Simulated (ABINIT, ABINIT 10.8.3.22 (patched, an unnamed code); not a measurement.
# Converging GW for NaF (Villiaumite) in ABINIT

Wanted: a converged G0W0 gap of NaF (Villiaumite), or an estimate of the limit.

Method: PBEsol and many-body steps on it, plane waves, in ABINIT 10.8.3.22 (patched build).

## Step 1: Starting point

It takes space group Fm-3m (No. 225, cubic). Conventional cell: a = 4.640 Å, b = 4.640 Å, c = 4.640 Å, α = 90.00°, β = 90.00°, γ = 90.00°. Nearest to Na lie 6 F at 2.32 Å. Nearest to F lie 6 Na at 2.32 Å. Farther neighbours and most contacts between anions are not listed.

Structure file:

```cif
data_structure
_symmetry_space_group_name_H-M 'Fm-3m'
_symmetry_Int_Tables_number 225
_cell_length_a 4.6400
_cell_length_b 4.6400
_cell_length_c 4.6400
_cell_angle_alpha 90.000
_cell_angle_beta 90.000
_cell_angle_gamma 90.000
_cell_volume 99.90
loop_
_atom_site_label
_atom_site_type_symbol
_atom_site_symmetry_multiplicity
_atom_site_Wyckoff_symbol
_atom_site_fract_x
_atom_site_fract_y
_atom_site_fract_z
_atom_site_occupancy
Na1 Na 4 a 0.00000 0.00000 0.00000 1
F1 F 4 b 0.50000 0.00000 0.00000 1
```

The cell and positions come from the Crystallography Open Database and are kept as given unless a step says otherwise.

## Step 2: Empty states on the mesh, 4×4×4 mesh, 90 bands

This step: ABINIT 10.8.3.22 (patched build); DFT, PBEsol, plane waves, norm-conserving pseudopotentials.

The sums over transitions need many empty states on a uniform mesh; this step solves for them.

Contents of run.abi:

```
acell 3*1.0 Angstrom
rprim 
  -0.000000000000 2.320000000000 2.320000000000
  2.320000000000 -0.000000000000 2.320000000000
  2.320000000000 2.320000000000 -0.000000000000
ntypat 2
znucl 11 9
natom 2
typat 1 2
xred 
  0.000000000000 0.000000000000 0.000000000000
  0.500000000000 0.500000000000 0.500000000000
pp_dirpath "pseudos"
pseudos "Na.upf, F.upf"
ecut 38
ngkpt 4 4 4
nshiftk 1
shiftk 0 0 0
kptopt 1
chksymbreak 0
iscf -2
irdden 1
istwfk *1
nband 90
nbdbuf 8
tolwfr 1e-09
nstep 60
prtvol 0
indata_prefix "in"
outdata_prefix "out"
tmpdata_prefix "tmp"
```

Started as:

```
abinit run.abi > log
```

Numbers of over 12 decimals in the logs are rounded to 6 here.

Output:

```text
.Version 10.8.3.22 of ABINIT. v10.8.2 released Aug 2026.

 Symmetries : space group Fm -3 m (#225); Bravais cF (face-center cubic)
[... echo of the input left out ...]
== DATASET  1 ==================================================================
-   mpi_nproc: 1, omp_nthreads: -1 (-1 if OMP is not activated)

--- !DatasetInfo
iteration_state: {dtset: 1, }
dimensions: {natom: 2, nkpt: 8, mband: 90, nsppol: 1, nspinor: 1, nspden: 1, mpw: 1917, }
cutoff_energies: {ecut:  38.0, pawecutdg:  -1.0, }
[...]
4.26576    4.26576    4.26576    4.47887    4.47887    4.50510    4.50510    4.50510
   4.59000    4.60142    4.60142    4.60142    4.63970    4.63970    4.66159    4.70974
   4.70978    4.71025
 prteigrs : prtvol=0 or 1, do not print more k-points.

== END DATASET(S) ==============================================================
================================================================================

 -outvars: echo values of variables after computation  --------
            nband          90
             nkpt           8
          spgroup         225
 [... the other variables as echoed above ...]

 Calculation completed.
```

Elapsed: 22 s, on 1 MPI rank of Arm Neoverse V2, shared host; peak memory 0.08 GiB.

Numbers from this step:

```
gap                                                           : 6.181 eV
k of the valence top                                          : 0, 0, 0
k of the conduction bottom                                    : 0, 0, 0
least direct gap                                              : 6.181 eV
k points computed                                             : 8
lowest point of the top converged band, above the valence top : 116.0911 eV
```

On this mesh the gap is 6.181 eV.

The density comes from a self-consistent run that is not shown.

## Step 3: Screening, 4×4×4 mesh, 17 bands, screening to 76.2 eV

The RPA dielectric matrix is built and inverted for each q.

This step: RPA screening on PBEsol, plane waves, norm-conserving pseudopotentials.

Changes to run.abi since step 2:

```diff
@@ -20,10 +20,11 @@
 chksymbreak 0
-iscf -2
-irdden 1
 istwfk *1
-nband 90
-nbdbuf 8
-tolwfr 1e-09
-nstep 60
-prtvol 0
+occopt 1
+irdwfk 1
+optdriver 3
+nband 17
+ecuteps 2.8
+inclvkb 2
+awtr 1
+symchi 1
 indata_prefix "in"
```

Started as:

```
abinit run.abi > log
```

Output:

```text
.Version 10.8.3.22 of ABINIT. v10.8.2 released Aug 2026.

 Symmetries : space group Fm -3 m (#225); Bravais cF (face-center cubic)
[... echo of the input left out ...]
== DATASET  1 ==================================================================
-   mpi_nproc: 1, omp_nthreads: -1 (-1 if OMP is not activated)

--- !DatasetInfo
iteration_state: {dtset: 1, }
dimensions: {natom: 2, nkpt: 8, mband: 17, nsppol: 1, nspinor: 1, nspden: 1, mpw: 1917, }
cutoff_energies: {ecut:  38.0, pawecutdg:  -1.0, }
electrons: {nelect:   1.60000000E+01, charge:   0.00000000E+00, occopt:   1.00000000E+00, tsmear:   1.00000000E-02, }

 SCREENING: Calculation of the susceptibility and dielectric matrices

 Based on a program developped by R.W. Godby, V. Olevano, G. Onida, and L. Reining.
 Incorporated in ABINIT by V. Olevano, G.-M. Rignanese, and M. Torrent.
.Using double precision arithmetic ; gwpc =  8

[... cell and pseudopotentials left out ...]
--------------------------------------------------------------------------------

 ==== K-mesh for the wavefunctions ====
 Number of points in the irreducible wedge :     8
[... list of points left out ...]
 Together with 48 symmetry operations and time-reversal symmetry
 yields    64 points in the full Brillouin Zone.

 ==== Q-mesh for the screening function ====
 Number of points in the irreducible wedge :     8
[... list of points left out ...]
 Together with 48 symmetry operations and time-reversal symmetry
 yields    64 points in the full Brillouin Zone.

 setmesh: FFT mesh size selected  =    24x   24x   24
          total number of points  =        13824

 vcoul_init : cutoff-mode = AUXILIARY_FUNCTION
 q-points for optical limit:   1
     1)      0.000010    0.000020    0.000030

- screening: taking advantage of time-reversal symmetry
- Maximum band index for partially occupied states nbvw = 8
- Remaining bands to be divided among processors   nbcw = 9
- Number of bands treated by each node ~9

 Number of electrons calculated from density =   16.0000; Expected =   16.0000
 average of density, n =  0.094936
 r_s =    1.3599
 omega_plasma =   29.7215 [eV]

 calculating chi0 at frequencies [eV] :
  1    0.000000E+00    0.000000E+00
  2    0.000000E+00    2.972147E+01

--------------------------------------------------------------------------------
  q-point number  1        q = ( 0.000000, 0.000000, 0.000000) [r.l.u.]
--------------------------------------------------------------------------------
[... chi0 elements left out ...]
 For q-point:  0.000010 0.000020 0.000030
  dielectric constant =   1.7687
  dielectric constant without local fields =   1.8106

  Average fulfillment of the sum rule on Im[epsilon] for q-point    1 :     11.58  [%]
[... wings left out ...]
  q-point number  2        q = ( 0.250000, 0.000000, 0.000000) [r.l.u.]
--------------------------------------------------------------------------------
[... chi0 elements left out ...]
  Average fulfillment of the sum rule on Im[epsilon] for q-point    2 :     25.49  [%]

 [... 6 further q-points ...]
```

Wall time 3.1 s (1 MPI rank); peak memory 0.12 GiB.

This step gave:

- ε∞ with local fields, on this mesh, along the program's q direction: 1.769
- the same without local fields: 1.811
- plasma frequency: 29.72 eV
- plane waves in the screening matrix: 27

Local fields lower ε∞ by 2 %. On a Γ-centred mesh this coarse the value itself is usually too large, while a short band sum pulls it down.

## Step 4: 17 bands, 76.2 eV

The self-energy is evaluated for the states that the input lists, and the levels follow from it, in one-shot runs by the linearised quasiparticle equation.

This step: G0W0 on PBEsol, plane waves, norm-conserving pseudopotentials.

Changes to run.abi since step 3:

```diff
@@ -23,8 +23,15 @@
 irdwfk 1
-optdriver 3
+optdriver 4
 nband 17
+gwcalctyp 0
+ecutsigx 38
+symsigma 1
+nkptgw 1
+kptgw 
+  0.0000000000 0.0000000000 0.0000000000
+bdgw 
+  6 12
 ecuteps 2.8
-inclvkb 2
-awtr 1
-symchi 1
+irdscr 1
+ppmodel 1
 indata_prefix "in"
```

Started as:

```
abinit run.abi > log
```

Output:

```text
.Version 10.8.3.22 of ABINIT. v10.8.2 released Aug 2026.

 Symmetries : space group Fm -3 m (#225); Bravais cF (face-center cubic)
[... echo of the input left out ...]
== DATASET  1 ==================================================================
-   mpi_nproc: 1, omp_nthreads: -1 (-1 if OMP is not activated)

--- !DatasetInfo
iteration_state: {dtset: 1, }
dimensions: {natom: 2, nkpt: 8, mband: 17, nsppol: 1, nspinor: 1, nspden: 1, mpw: 1917, }
cutoff_energies: {ecut:  38.0, pawecutdg:  -1.0, }
electrons: {nelect:   1.60000000E+01, charge:   0.00000000E+00, occopt:   1.00000000E+00, tsmear:   1.00000000E-02, }

 SIGMA: Calculation of the GW corrections

 Based on a program developped by R.W. Godby, V. Olevano, G. Onida, and L. Reining.
 Incorporated in ABINIT by V. Olevano, G.-M. Rignanese, and M. Torrent.
.Using double precision arithmetic ; gwpc =  8

[... cell and pseudopotentials left out ...]
--------------------------------------------------------------------------------

 ==== K-mesh for the wavefunctions ====
 Number of points in the irreducible wedge :     8
[... list of points left out ...]
 Together with 48 symmetry operations and time-reversal symmetry
 yields    64 points in the full Brillouin Zone.

 ==== Q-mesh for screening function ====
 Number of points in the irreducible wedge :     8
[... list of points left out ...]
 Together with 48 symmetry operations and time-reversal symmetry
 yields    64 points in the full Brillouin Zone.

 vcoul_init : cutoff-mode = AUXILIARY_FUNCTION
 q-points for optical limit:   1
     1)      0.000010    0.000020    0.000030
 setmesh: FFT mesh size selected  =    36x   36x   36
          total number of points  =        46656

 Number of electrons calculated from density =   16.0000; Expected =   16.0000
 average of density, n =  0.094936
 r_s =    1.3599
 omega_plasma =   29.7215 [eV]

 === KS Band Gaps ===
  >>>> For spin  1
   Minimum direct gap =   6.1803 [eV], located at k-point      :   0.0000  0.0000  0.0000
   Fundamental gap    =   6.1803 [eV], Top of valence bands at :   0.0000  0.0000  0.0000
                                       Bottom of conduction at :   0.0000  0.0000  0.0000
 SIGMA fundamental parameters:
 PLASMON POLE MODEL  1
 number of plane-waves for SigmaX                 1917
 number of plane-waves for SigmaC and W             27
 number of plane-waves for wavefunctions          1917
 number of bands                                    17
 number of independent spin polarizations            1
 number of spinorial components                      1
 number of k-points in IBZ                           8
 number of q-points in IBZ                           8
 number of symmetry operations                      48
 number of k-points in BZ                           64
 number of q-points in BZ                           64
 number of frequencies for dSigma/dE                 9
 frequency step for dSigma/dE [eV]                0.25
 number of omega for Sigma on real axis              0
 max omega for Sigma on real axis  [eV]           0.00
 zcut for avoiding poles [eV]                     0.10

 EPSILON^-1 parameters (SCR file):
 dimension of the eps^-1 matrix on file             27
 dimension of the eps^-1 matrix used                27
 number of plane-waves for wavefunctions          1917
 number of bands                                    17
 number of q-points in IBZ                           8
 number of frequencies                               2
 number of real frequencies                          1
 number of imag frequencies                          1

 matrix elements of self-energy operator (all in [eV])

 Perturbative Calculation

--- !SelfEnergy_ee
iteration_state: {dtset: 1, }
kpoint     : [   0.000,    0.000,    0.000, ]
spin       : 1
KS_gap     :    6.180
QP_gap     :   11.070
Delta_QP_KS:    4.890
data: !SigmaeeData |
     Band     E0 <VxcDFT>   SigX SigC(E0)      Z dSigC/dE  Sig(E)    E-E0       E
        6  -1.485 -22.214 -30.058   4.366   0.826  -0.211 -25.086  -2.872  -4.357
        7  -1.485 -22.214 -30.058   4.366   0.826  -0.211 -25.086  -2.872  -4.357
        8  -1.485 -22.214 -30.058   4.366   0.826  -0.211 -25.086  -2.872  -4.357
        9   4.696  -9.609  -5.258  -2.125   0.906  -0.103  -7.591   2.018   6.714
       10  17.416  -7.362  -2.141  -2.162   0.908  -0.102  -4.585   2.777  20.193
       11  17.416  -7.362  -2.141  -2.162   0.908  -0.102  -4.585   2.777  20.193
       12  17.416  -7.362  -2.141  -2.162   0.908  -0.102  -4.585   2.777  20.193

== END DATASET(S) ==============================================================
================================================================================

 -outvars: echo values of variables after computation  --------
           etotal      0.0000000000E+00
            nband          17
             nkpt           8
          spgroup         225
 [... the other variables as echoed above ...]

 Calculation completed.
```

The job ended after 1.8 s (1 MPI rank; peak memory 0.14 GiB).

This step gave:

| Item | Value |
| --- | --- |
| G0W0 gap on the points computed | 11.07 eV |
| starting gap on the mesh | 6.181 eV |
| k of the valence top | 0, 0, 0 |
| k of the conduction bottom | 0, 0, 0 |
| Z at the valence top | 0.826 |
| Z at the conduction bottom | 0.906 |
| least direct G0W0 gap on the computed points | 11.07 eV |

The gap on the mesh goes from 6.18 eV to 11.07 eV, a correction of +4.89 eV.

## Step 5: Screening, 4×4×4 mesh, 38 bands, screening to 141.5 eV

This step: RPA screening on PBEsol, plane waves, norm-conserving pseudopotentials.

Changes to run.abi since step 4:

```diff
@@ -23,15 +23,8 @@
 irdwfk 1
-optdriver 4
-nband 17
-gwcalctyp 0
-ecutsigx 38
-symsigma 1
-nkptgw 1
-kptgw 
-  0.0000000000 0.0000000000 0.0000000000
-bdgw 
-  6 12
-ecuteps 2.8
-irdscr 1
-ppmodel 1
+optdriver 3
+nband 38
+ecuteps 5.2
+inclvkb 2
+awtr 1
+symchi 1
 indata_prefix "in"
```

Started as:

```
abinit run.abi > log
```

Output:

```text
.Version 10.8.3.22 of ABINIT. v10.8.2 released Aug 2026.

 Symmetries : space group Fm -3 m (#225); Bravais cF (face-center cubic)
[... echo of the input left out ...]
== DATASET  1 ==================================================================
-   mpi_nproc: 1, omp_nthreads: -1 (-1 if OMP is not activated)

--- !DatasetInfo
iteration_state: {dtset: 1, }
dimensions: {natom: 2, nkpt: 8, mband: 38, nsppol: 1, nspinor: 1, nspden: 1, mpw: 1917, }
cutoff_energies: {ecut:  38.0, pawecutdg:  -1.0, }
electrons: {nelect:   1.60000000E+01, charge:   0.00000000E+00, occopt:   1.00000000E+00, tsmear:   1.00000000E-02, }

 SCREENING: Calculation of the susceptibility and dielectric matrices

 Based on a program developped by R.W. Godby, V. Olevano, G. Onida, and L. Reining.
 Incorporated in ABINIT by V. Olevano, G.-M. Rignanese, and M. Torrent.
.Using double precision arithmetic ; gwpc =  8

[... cell and pseudopotentials left out ...]
--------------------------------------------------------------------------------

 ==== K-mesh for the wavefunctions ====
 Number of points in the irreducible wedge :     8
[... list of points left out ...]
 Together with 48 symmetry operations and time-reversal symmetry
 yields    64 points in the full Brillouin Zone.

 ==== Q-mesh for the screening function ====
 Number of points in the irreducible wedge :     8
[... list of points left out ...]
 Together with 48 symmetry operations and time-reversal symmetry
 yields    64 points in the full Brillouin Zone.

 setmesh: FFT mesh size selected  =    24x   24x   24
          total number of points  =        13824

 vcoul_init : cutoff-mode = AUXILIARY_FUNCTION
 q-points for optical limit:   1
     1)      0.000010    0.000020    0.000030

- screening: taking advantage of time-reversal symmetry
- Maximum band index for partially occupied states nbvw = 8
- Remaining bands to be divided among processors   nbcw = 30
- Number of bands treated by each node ~30

 Number of electrons calculated from density =   16.0000; Expected =   16.0000
 average of density, n =  0.094936
 r_s =    1.3599
 omega_plasma =   29.7215 [eV]

 calculating chi0 at frequencies [eV] :
  1    0.000000E+00    0.000000E+00
  2    0.000000E+00    2.972147E+01

--------------------------------------------------------------------------------
  q-point number  1        q = ( 0.000000, 0.000000, 0.000000) [r.l.u.]
--------------------------------------------------------------------------------
[... chi0 elements left out ...]
 For q-point:  0.000010 0.000020 0.000030
  dielectric constant =   1.8165
  dielectric constant without local fields =   1.9044

  Average fulfillment of the sum rule on Im[epsilon] for q-point    1 :     34.06  [%]
[... wings left out ...]
  q-point number  2        q = ( 0.250000, 0.000000, 0.000000) [r.l.u.]
--------------------------------------------------------------------------------
[... chi0 elements left out ...]
  Average fulfillment of the sum rule on Im[epsilon] for q-point    2 :     50.71  [%]

 [... 6 further q-points ...]
```

Run time: 8.5 s. Hardware: 1 MPI rank; peak memory 0.14 GiB.

Numbers from this step:

| Quantity | Value |
| --- | --- |
| ε∞ with local fields, on this mesh, along the program's q direction | 1.817 |
| the same without local fields | 1.904 |
| plasma frequency | 29.72 eV |
| plane waves in the screening matrix | 113 |

(Part 1 of 2 ends here.)

[Paths, hosts, dates, memory and timing lines, banners, echoed tables and standing remarks are left out of the program output.]

[Logs are printed without paths, hosts, clocks, repeated set-up lines and the standing remarks that a program may print on its own settings, such as how far it seeks lower states.]

[Runs of the session that timed out or met a known fault of the program may be left out.]

[Hosts, paths, dates, database ids (printed as entryN), source tags and the programs' standing remarks are cut or masked in the printed files.]

[G0W0 gaps are taken among the corrected bands and points alone; a level outside them can change the order at an edge.]

[Where the unnamed code stands beside ABINIT at settings called matched, ABINIT's density can come from a denser mesh and the files from another edition; pairs whose starting gaps differed by over 0.03 eV were left out, so agreement reads better than it is.]
